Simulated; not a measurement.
# Optical response of a layer of InGaSe2 (model structure)

A sheet has no bulk dielectric constant, so the results for InGaSe2 (model structure) are given per area. The structure is a model built here, which may or may not match a known phase.

Main program and level: unnamed code; DFT, PBE, plane-wave PAW, default files, scalar-relativistic, independent-particle optical response without local fields.

**1. Starting point**

The cell holds 4 atoms: 1 In, 2 Se and 1 Ga. Its edges and angles: a = 3.915 Å, b = 3.915 Å, c = 33.643 Å, α = 90.0°, β = 90.0°, γ = 60.0°. The Ga of the upper face replaced by In in a single layer of GaSe. Vacuum lies along c. The height across the vacuum is the one that the program set for its solve, not the one typed.

**2. Relaxation**

Spectra hang on bond lengths, so the cell is first brought to its minimum.

This step: DFT, PBE, plane-wave PAW, default files, scalar-relativistic, relaxation.

input.yaml

```yaml
crystal:
  lattice:
    - [3.91454262, 0.0, 0.0]
    - [1.95727131, 3.39009335, 0.0]
    - [0.0, 0.0, 20.74487116]
  atoms:
    - { symbol: In, position: [0.0, 0.0, 0.56086534] }
    - { symbol: Se, position: [0.66666667, 0.66666667, 0.61861566] }
    - { symbol: Se, position: [0.66666667, 0.66666667, 0.38138434] }
    - { symbol: Ga, position: [0.0, 0.0, 0.43908341] }
  periodic: [true, true, false]
kpoints:
  mp_grid: { grid: [8, 8, 1] }
scf:
  occupations: { method: fermi_dirac, width: 0.05 }
hamiltonian:
  xc: pbe
  pseudopotentials: { kind: paw }
output:
  forces: true
  stress: true
relax:
  f_tol: 0.02
  max_steps: 50
  cell: {}
```

Command:

```
$ dft run input.yaml --threads 4 --pin off --max-ram 8192MiB --backend cpu --events-out ev --progress --plain --runs-dir out
```

Numbers of over 12 decimals in the logs are rounded to 6 here.

Log:

```text
Warning: crystal.periodic: the lattice vector that does not repeat stood 0.000° off the slab's normal, 20.745 Å along it as the deck builds it. The run solves the slab on a vector along the normal, 33.643 Å long, with every atom where it was (on the deck's vector they left 15.82 Å outside them, and the widest stretch free of ions among them is 2.53 Å). A fractional position that the run reports is one of the run's ce [...]
crystal.periodic: the lattice vector that does not repeat stood 0.000° off the slab's normal, 20.745 Å along it as the deck builds it. The run solves the slab on a vector along the normal, 33.643 Å long, with every atom where it was (on the deck's vector they left 15.82 Å outside them, and the widest stretch free of ions among them is 2.53 Å). A fractional position that the run reports is one of the run's cell, which [...]
Engine: dft, aarch64-unknown-linux-gnu
Pseudopotentials: kind: paw
Pseudopotential: In, paw, valence charge 13, recommended cutoff 420 eV (normal), In.paw
Pseudopotential: Se, paw, valence charge 16, recommended cutoff 420 eV (normal), Se.paw
Pseudopotential: Ga, paw, valence charge 13, recommended cutoff 420 eV (normal), Ga.paw
Functional definition: PBE
  parameter kappa = 0.804
  parameter beta = 0.066725
  exchange = pbe_x(kappa = kappa, mu = beta*pi^2/3)
  correlation = pbe_c(beta = beta)
Crystal: 4 atoms, lattice volume = 446.461 Å³
Basis set: ecut = 420 eV, 8849 PW (Γ), exchange–correlation on 54×54×450 points (8 copies of the dense FFT grid, shifted against one another)
Bands: 35, of which v1, the nominal top of the filled ones, is band 29 counted from 1 (28 counted from 0)
Symmetry: 6 space group operations
Space group: P3m1 (ITA 156), of the structure as read, at distance tolerance 7.6e-5 Å
k-points: 10 of 64 (time reversal used)
Non-local potential: In, projectors of the file, l = 0: 2, l = 1: 2, l = 2: 2, l = 3: 2
Non-local potential: Se, projectors of the file, l = 0: 2, l = 1: 2, l = 2: 3, l = 3: 1
Non-local potential: Ga, projectors of the file, l = 0: 2, l = 1: 2, l = 2: 3, l = 3: 1
PAW form: soft (Blöchl's): semilocal exchange-correlation on the pseudo side does not see the compensation charge
PAW one-centre angular grid: In, 590 points (default); XC on 64 Gauss nodes
PAW one-centre angular grid: Se, 590 points (default); XC on 64 Gauss nodes
PAW one-centre angular grid: Ga, 590 points (default); XC on 64 Gauss nodes
Initial density: superposition of atomic densities (neutral atoms: chi_scale 0, normalization atom), corrected by the library's trained network
Initial wavefunctions: pseudopotential atomic-orbital guess
Functional: x = pbe(κ = 0.804, μ = 0.219515), c = pbe(β = 0.066725)
SCF iter   1: F=—  HF=-20320.989733 eV  |F-HF|=—  |Δ(HF+E_count)|=         —  Δρ=1.24e-3  dr2=5.64e-2  ethr=1.77e-3  ⟨swp⟩=12.4  Hψ=2064  notcnv=0
preconditioner: auto → Resta (q_TF=auto, 1.942 Å⁻¹)  ε∞=1.6  [insulator: Δε(μ)=1.638 eV  Ē_g=14.207 eV  σ=0.050 eV  W_gap=1.00  n_scr=62 (ndim 8)  ℏωp=10.8 eV  f_vac=0.748  D(μ)=0.00/eV (n_scr^D=0)  ε∞_Penn≈1.6  vacuum switching on, ρ_ref=1.5e-2 e/Å³]
SCF iter   2: F=—  HF=-20321.005953 eV  |F-HF|=—  |Δ(HF+E_count)|=   1.62e-2  Δρ=1.75e-3  dr2=1.98e-1  ethr=9.73e-5  ⟨swp⟩=4.6  Hψ=765  notcnv=0  defer=11
SCF iter   3: F=—  HF=-20320.984149 eV  |F-HF|=—  |Δ(HF+E_count)|=   2.18e-2  Δρ=3.20e-4  dr2=8.74e-4  ethr=9.73e-5  ⟨swp⟩=3.5  Hψ=498  notcnv=0  defer=11
SCF iter   4: F=—  HF=-20320.984445 eV  |F-HF|=—  |Δ(HF+E_count)|=   2.96e-4  Δρ=1.55e-4  dr2=2.76e-4  ethr=1.51e-6  ⟨swp⟩=3.2  Hψ=676  notcnv=0  defer=11
SCF iter   5: F=—  HF=-20320.984435 eV  |F-HF|=—  |Δ(HF+E_count)|=   9.75e-6  Δρ=6.19e-5  dr2=2.69e-5  ethr=4.76e-7  ⟨swp⟩=2.4  Hψ=442  notcnv=0  defer=11
SCF iter   6: F=—  HF=-20320.984439 eV  |F-HF|=—  |Δ(HF+E_count)|=   4.08e-6  Δρ=2.16e-5  dr2=6.54e-6  ethr=4.63e-8  ⟨swp⟩=2.8  Hψ=632  notcnv=0  defer=11
SCF iter   7: F=—  HF=-20320.984439 eV  |F-HF|=—  |Δ(HF+E_count)|=   6.78e-8  Δρ=9.01e-6  dr2=4.53e-7  ethr=1.13e-8  ⟨swp⟩=3.2  Hψ=585  notcnv=0  defer=11
SCF iter   8: F=-20320.984439 eV  HF=-20320.984439 eV  |F-HF|=4.44e-10  |Δ(HF+E_count)|=   4.53e-7  Δρ=1.68e-6  dr2=1.83e-8  ethr=1.72e-10  ⟨swp⟩=6.9  Hψ=1563  notcnv=0
SCF 1 converged in 8 iterations: F = -20320.984439 eV  dr2 = 1.83e-8
  greatest PAW one-centre occupation: 1.000 electrons in one spin orbital (limit 2), on the Se atom at site 1 (counted from 0), in its partial waves of l = 2
relax step   1: F+E_penalty+E_count = -20320.98443948 eV  Δ(F+E_penalty+E_count) = +0.000e0 eV  max|allowed force component| = 1.267e0 eV/Å  Δτ_max = 0.0000 Å  P = +2.022 N/m  Ω = 446.461 Å³  fix = [c, alpha, beta]  reactions: c +0.000 N/m  (8 SCF iters, dr2 threshold 1.00e-7 eV, accepted)
Crystal: 4 atoms, lattice volume = 451.328 Å³
Basis set: ecut = 420 eV, 8921 PW (Γ), exchange–correlation on 54×54×450 points (8 copies of the dense FFT grid, shifted against one another)
Initial density: handed on by an earlier stage of this run
Initial wavefunctions: those handed on with the density
iter 1 solved again at ethr=7.96e-4 eV; its pass at ethr=3.10e-3 eV (dr2=4.61e-1 eV) is discarded
SCF iter   1: F=—  HF=-20321.173216 eV  |F-HF|=—  |Δ(HF+E_count)|=         —  Δρ=4.43e-3  dr2=4.59e-1  ethr=7.96e-4  ⟨swp⟩=1.9  Hψ=2040  notcnv=0
preconditioner: auto → Resta (q_TF=auto, 1.938 Å⁻¹)  ε∞=1.6  [insulator: Δε(μ)=1.451 eV  Ē_g=14.038 eV  σ=0.050 eV  W_gap=1.00  n_scr=62 (ndim 8)  ℏωp=10.8 eV  f_vac=0.740  D(μ)=0.00/eV (n_scr^D=0)  ε∞_Penn≈1.6  vacuum switching on, ρ_ref=1.4e-2 e/Å³]
SCF iter   2: F=—  HF=-20321.333705 eV  |F-HF|=—  |Δ(HF+E_count)|=   1.60e-1  Δρ=6.46e-3  dr2=2.36e0  ethr=7.91e-4  ⟨swp⟩=5.4  Hψ=1059  notcnv=0  defer=13  recentre
preconditioner: auto → LDOS  [insulator: Δε(μ)=0.279 eV  Ē_g=13.915 eV  σ=0.050 eV  W_gap=0.88  n_scr=62 (ndim 8)  ℏωp=10.8 eV  f_vac=0.741  D(μ)=0.10/eV (n_scr^D=2)  ε∞_Penn≈1.6  β→1.0]
SCF iter   3: F=—  HF=-20321.139740 eV  |F-HF|=—  |Δ(HF+E_count)|=   1.94e-1  Δρ=2.86e-3  dr2=1.73e-1  ethr=7.91e-4  ⟨swp⟩=4.8  Hψ=625  notcnv=0  defer=10
SCF iter   4: F=—  HF=-20321.122179 eV  |F-HF|=—  |Δ(HF+E_count)|=   1.76e-2  Δρ=8.02e-4  dr2=8.60e-3  ethr=2.98e-4  ⟨swp⟩=4.0  Hψ=645  notcnv=0  defer=10
SCF iter   5: F=—  HF=-20321.120602 eV  |F-HF|=—  |Δ(HF+E_count)|=   1.58e-3  Δρ=2.87e-4  dr2=1.43e-3  ethr=1.48e-5  ⟨swp⟩=2.9  Hψ=598  notcnv=0  defer=10
SCF iter   6: F=—  HF=-20321.120419 eV  |F-HF|=—  |Δ(HF+E_count)|=   1.83e-4  Δρ=1.20e-4  dr2=6.47e-5  ethr=2.46e-6  ⟨swp⟩=2.3  Hψ=419  notcnv=0  defer=10
SCF iter   7: F=—  HF=-20321.120427 eV  |F-HF|=—  |Δ(HF+E_count)|=   7.82e-6  Δρ=3.77e-5  dr2=4.67e-6  ethr=1.12e-7  ⟨swp⟩=3.0  Hψ=610  notcnv=0  defer=10
SCF iter   8: F=-20321.120429 eV  HF=-20321.120429 eV  |F-HF|=1.08e-7  |Δ(HF+E_count)|=   1.89e-6  Δρ=1.15e-5  dr2=3.69e-7  ethr=6.90e-10  ⟨swp⟩=4.8  Hψ=1859  notcnv=0
SCF 2 converged in 8 iterations: F = -20321.120429 eV  dr2 = 3.69e-7
relax step   2: F+E_penalty+E_count = -20321.12042878 eV  Δ(F+E_penalty+E_count) = -1.360e-1 eV  max|allowed force component| = 5.965e-1 eV/Å  Δτ_max = 0.1982 Å  P = -0.152 N/m  Ω = 451.328 Å³  energy of the carried Pulay correction = -2.175e-4 eV  fix = [c, alpha, beta]  reactions: c -0.000 N/m  (8 SCF iters, dr2 threshold 4.00e-7 eV, accepted)
Crystal: 4 atoms, lattice volume = 451.879 Å³
Basis set: ecut = 420 eV, 8945 PW (Γ), exchange–correlation on 54×54×450 points (8 copies of the dense FFT grid, shifted against one another)
iter 1 solved again at ethr=8.58e-5 eV; its pass at ethr=3.10e-3 eV (dr2=4.97e-2 eV) is discarded
SCF iter   1: F=—  HF=-20321.156424 eV  |F-HF|=—  |Δ(HF+E_count)|=         —  Δρ=1.10e-3  dr2=5.02e-2  ethr=8.58e-5  ⟨swp⟩=2.1  Hψ=1814  notcnv=0
preconditioner: auto → Resta (q_TF=auto, 1.938 Å⁻¹)  ε∞=1.6  [insulator: Δε(μ)=1.353 eV  Ē_g=14.032 eV  σ=0.050 eV  W_gap=1.00  n_scr=62 (ndim 8)  ℏωp=10.8 eV  f_vac=0.742  D(μ)=0.00/eV (n_scr^D=0)  ε∞_Penn≈1.6  vacuum switching on, ρ_ref=1.4e-2 e/Å³]
SCF iter   2: F=—  HF=-20321.173206 eV  |F-HF|=—  |Δ(HF+E_count)|=   1.68e-2  Δρ=2.04e-3  dr2=2.29e-1  ethr=8.58e-5  ⟨swp⟩=5.1  Hψ=770  notcnv=0  defer=5  recentre
SCF iter   3: F=—  HF=-20321.151145 eV  |F-HF|=—  |Δ(HF+E_count)|=   2.21e-2  Δρ=7.17e-4  dr2=5.34e-3  ethr=8.58e-5  ⟨swp⟩=4.6  Hψ=596  notcnv=0  defer=10
SCF iter   4: F=—  HF=-20321.150074 eV  |F-HF|=—  |Δ(HF+E_count)|=   1.07e-3  Δρ=1.21e-4  dr2=1.31e-4  ethr=9.21e-6  ⟨swp⟩=2.2  Hψ=533  notcnv=0  defer=10
SCF iter   5: F=—  HF=-20321.150037 eV  |F-HF|=—  |Δ(HF+E_count)|=   3.63e-5  Δρ=4.79e-5  dr2=2.07e-5  ethr=2.26e-7  ⟨swp⟩=3.0  Hψ=579  notcnv=0  defer=10
SCF iter   6: F=—  HF=-20321.150037 eV  |F-HF|=—  |Δ(HF+E_count)|=   3.87e-7  Δρ=1.92e-5  dr2=1.53e-6  ethr=3.57e-8  ⟨swp⟩=2.4  Hψ=435  notcnv=0  defer=10
SCF iter   7: F=-20321.150038 eV  HF=-20321.150038 eV  |F-HF|=1.10e-7  |Δ(HF+E_count)|=   7.88e-7  Δρ=5.95e-6  dr2=1.30e-7  ethr=6.90e-10  ⟨swp⟩=6.1  Hψ=1506  notcnv=0
SCF 3 converged in 7 iterations: F = -20321.150038 eV  dr2 = 1.30e-7
relax step   3: F+E_penalty+E_count = -20321.15003797 eV  Δ(F+E_penalty+E_count) = -2.961e-2 eV  max|allowed force component| = 2.819e-2 eV/Å  Δτ_max = 0.0388 Å  P = +0.095 N/m  Ω = 451.879 Å³  energy of the carried Pulay correction = -2.419e-4 eV  fix = [c, alpha, beta]  reactions: c +0.000 N/m  (7 SCF iters, dr2 threshold 4.00e-7 eV, accepted)
[...]
relax step   4: F+E_penalty+E_count = -20321.15014365 eV  Δ(F+E_penalty+E_count) = -1.057e-4 eV  max|allowed force component| = 7.556e-3 eV/Å  Δτ_max = 0.0029 Å  P = +0.054 N/m  Ω = 452.471 Å³  energy of the carried Pulay correction = -2.682e-4 eV  fix = [c, alpha, beta]  reactions: c +0.000 N/m  (6 SCF iters, dr2 threshold 4.96e-8 eV, accepted)
[...]
relax step   5: F+E_penalty+E_count = -20321.15014865 eV  Δ(F+E_penalty+E_count) = -5.000e-6 eV  max|allowed force component| = 2.036e-3 eV/Å  Δτ_max = 0.0005 Å  P = +0.009 N/m  Ω = 452.903 Å³  energy of the carried Pulay correction = -2.873e-4 eV  fix = [c, alpha, beta]  reactions: c +0.000 N/m  (6 SCF iters, dr2 threshold 3.24e-9 eV, accepted)
Initial wavefunctions: pseudopotential atomic-orbital guess (no wavefunctions were taken with the density)
iter 1 solved again at ethr=4.68e-7 eV; its pass at ethr=3.10e-3 eV (dr2=2.71e-4 eV) is discarded
SCF iter   1: F=—  HF=-20321.139390 eV  |F-HF|=—  |Δ(HF+E_count)|=         —  Δρ=2.09e-4  dr2=4.81e-6  ethr=4.68e-7  ⟨swp⟩=5.0  Hψ=3137  notcnv=0
preconditioner: auto → Resta (q_TF=auto, 1.937 Å⁻¹)  ε∞=1.6  [insulator: Δε(μ)=1.389 eV  Ē_g=14.025 eV  σ=0.050 eV  W_gap=1.00  n_scr=62 (ndim 8)  ℏωp=10.8 eV  f_vac=0.742  D(μ)=0.00/eV (n_scr^D=0)  ε∞_Penn≈1.6  vacuum switching on, ρ_ref=1.4e-2 e/Å³]
SCF iter   2: F=—  HF=-20321.146501 eV  |F-HF|=—  |Δ(HF+E_count)|=   7.11e-3  Δρ=1.05e-4  dr2=1.66e-6  ethr=8.29e-9  ⟨swp⟩=3.9  Hψ=751  notcnv=0
SCF iter   3: F=—  HF=-20321.149607 eV  |F-HF|=—  |Δ(HF+E_count)|=   3.11e-3  Δρ=3.69e-5  dr2=1.17e-6  ethr=2.86e-9  ⟨swp⟩=3.2  Hψ=545  notcnv=0
SCF iter   4: F=—  HF=-20321.150346 eV  |F-HF|=—  |Δ(HF+E_count)|=   7.39e-4  Δρ=7.49e-6  dr2=8.32e-7  ethr=2.01e-9  ⟨swp⟩=2.5  Hψ=451  notcnv=0
SCF iter   5: F=—  HF=-20321.150386 eV  |F-HF|=—  |Δ(HF+E_count)|=   3.96e-5  Δρ=3.94e-6  dr2=2.09e-7  ethr=1.44e-9  ⟨swp⟩=1.9  Hψ=379  notcnv=0
SCF iter   6: F=—  HF=-20321.150405 eV  |F-HF|=—  |Δ(HF+E_count)|=   1.90e-5  Δρ=1.64e-6  dr2=3.28e-8  ethr=3.61e-10  ⟨swp⟩=2.0  Hψ=384  notcnv=0
SCF iter   7: F=—  HF=-20321.150411 eV  |F-HF|=—  |Δ(HF+E_count)|=   6.47e-6  Δρ=3.70e-7  dr2=8.59e-10  ethr=5.66e-11  ⟨swp⟩=2.5  Hψ=417  notcnv=0
SCF iter   8: F=—  HF=-20321.150412 eV  |F-HF|=—  |Δ(HF+E_count)|=   8.79e-7  Δρ=8.38e-8  dr2=2.90e-11  ethr=1.48e-12  ⟨swp⟩=3.2  Hψ=615  notcnv=0
SCF iter   9: F=-20321.150412 eV  HF=-20321.150412 eV  |F-HF|=1.73e-9  |Δ(HF+E_count)|=   4.15e-8  Δρ=3.10e-8  dr2=5.02e-12  ethr=1.00e-12  ⟨swp⟩=8.7  Hψ=2030  notcnv=0
SCF 6 converged in 9 iterations: F = -20321.150412 eV  dr2 = 5.02e-12
relax step   6: F+E_penalty+E_count = -20321.15041198 eV  Δ(F+E_penalty+E_count) = -2.633e-4 eV  max|allowed force component| = 1.968e-3 eV/Å  Δτ_max = 0.0000 Å  P = +0.007 N/m  Ω = 452.903 Å³  fix = [c, alpha, beta]  reactions: c +0.000 N/m  stress off target by 7.43e-3 N/m on what of the cell is left free  SCF on the basis re-selected at this cell (its energy is not comparable with the rows above)  (9 SCF iters)
basis re-selected at this cell: Δ(F+E_penalty+E_count) = -2.633e-4 eV, ΔP = -0.002 N/m vs the last step (what re-selecting the basis moved, of the pressure what is left beyond the Pulay correction that the steps carried, after the strain that the cell walked since its last selection, with what the two solves' SCF thresholds leave and, on support functions, any second-order correction that the steps lacked; it is no m [...]
SCF converged after 9 iterations
Free energy (F): -20321.150412 eV
Harris-Foulkes:  -20321.150412 eV  (|F-HF|=1.73e-9)
Internal energy: -20321.150412 eV  (E = F + TS)
E sigma→0 (E₀):  -20321.150412 eV
Entropy (-TS):   -0.000000 eV (-0.000 meV/atom)
Fermi energy:    -5.147546 eV
--- Per-component energies (eV) ---
  E_band       = -1641.465860
  E_kinetic    = 593.331489
  E_local      = -142935.320580  (includes V_loc(G=0)·N_el)
  E_nonlocal   = -399.461062
  E_hartree    = 70864.527378
  E_xc         = -491.368600
  E_vxc        = -351.591374  (∫ρ·V_xc dr)
  E_paw        = -9966.777547  (= ΣΔE_a)
  E_vpaw       = -277.477643  (= ΣTr[D̂ρ^β])
  E_aug_tail   = -0.001292  (compensation charges beyond the density's cutoff)
  E_ewald      = 62013.919802
  E_smearing   = -0.000000  (= −TS)
  E_closure    = -0.000000  (closes the sum)
  Σ components = -20321.150412   (vs F -20321.150412, Δ=0.00e0)
--- Forces (eV/Å), atoms counted from 1 ---
  atom   1  In     0.00000000     0.00000000    -0.00174379
  atom   2  Se    -0.00000000    -0.00000000     0.00196795
  atom   3  Se    -0.00000000    -0.00000000     0.00070165
  atom   4  Ga     0.00000000     0.00000000    -0.00092539
  max |Σ_I F_I| component: 4.32e-7 eV/Å
--- 2D stress c σ (N/m, compression-positive) ---
        0.007432       0.000000      -0.000000
        0.000000       0.007432      -0.000000
       -0.000000      -0.000000       0.000000
  P = ½ c Tr σ = 0.0074 N/m
--- Relaxed structure (5 steps of the walk, 5 accepted, 1 SCFs on fresh bases) ---
  F+E_penalty+E_count = -20321.15041198 eV   max|allowed force component| = 1.968e-3 eV/Å   (the final SCF, on the basis selected at the relaxed cell)
  cell:  # Å, volume = 452.9032 Å³
    - [3.942686, 0, 0]
    - [1.971343, 3.414466, 0]
    - [0, 0, 33.642666]
  atoms:
    - { symbol: In, position: [3.411175265698064e-18, 0, 0.346049] }
    - { symbol: Se, position: [0.666667, 0.666667, 0.386088] }
    - { symbol: Se, position: [0.666667, 0.666667, 0.233818] }
    - { symbol: Ga, position: [-2.4639820078885483e-18, 0, 0.267261] }
```

The job ended after 17 s (4 threads of Arm Neoverse V2, shared host; peak memory 0.79 GiB).

With the open boundary the program solves in a cell lengthened to 33.6 Å along the normal; volumes below are of that cell.

Relaxation path:

```csv
step,energy less that of the first step (eV),largest force component (eV/Å),volume (Å³)
1,0.0000,1.2675,446.46
2,-0.1360,0.5965,451.33
3,-0.1656,0.0282,451.88
4,-0.1657,0.0076,452.47
5,-0.1657,0.0020,452.90
6*,-0.1660,0.0020,452.90
```

Relaxation steps marked * repeat the geometry before them on a plane-wave basis chosen anew for their cell, so energy and pressure can jump there.

Forces are held to the 6 operations that the run works with; a distortion that breaks them can't arise in this run.

| cell as run | before | after | change |
| --- | --- | --- | --- |
| a (Å) | 3.915 | 3.943 | +0.7 % |
| b (Å) | 3.915 | 3.943 | +0.7 % |

The atoms that moved most (Å, along periodic axes as changes of fractional coordinates times the final cell, across vacuum about the mean position):

```
atom     dx     dy      dz  length
 Se2  0.000  0.000   0.156   0.156
 Ga4  0.000  0.000  -0.117   0.117
 Se3  0.000  0.000  -0.045   0.045
 In1  0.000  0.000   0.007   0.007
```

Final coordinates:

```cif
data_structure
_symmetry_space_group_name_H-M 'P 1'
_symmetry_Int_Tables_number 1
_cell_length_a 3.9427
_cell_length_b 3.9427
_cell_length_c 33.6427
_cell_angle_alpha 90.000
_cell_angle_beta 90.000
_cell_angle_gamma 60.000
_cell_volume 452.90
loop_
_atom_site_label
_atom_site_type_symbol
_atom_site_fract_x
_atom_site_fract_y
_atom_site_fract_z
_atom_site_occupancy
In1 In 0.00000 0.00000 0.34605 1
Se2 Se 0.66667 0.66667 0.38609 1
Se3 Se 0.66667 0.66667 0.23382 1
Ga4 Ga 0.00000 0.00000 0.26726 1
```

The relaxation ends with a largest force component of 0.0020 eV/Å.

[end of part 1 of 3]

[Logs are printed without paths, hosts, clocks, repeated set-up lines and the standing remarks that a program may print on its own settings, such as how far it seeks lower states.]

[Hosts, paths, dates, database ids (printed as entryN), source tags and the programs' standing remarks are cut or masked in the printed files.]
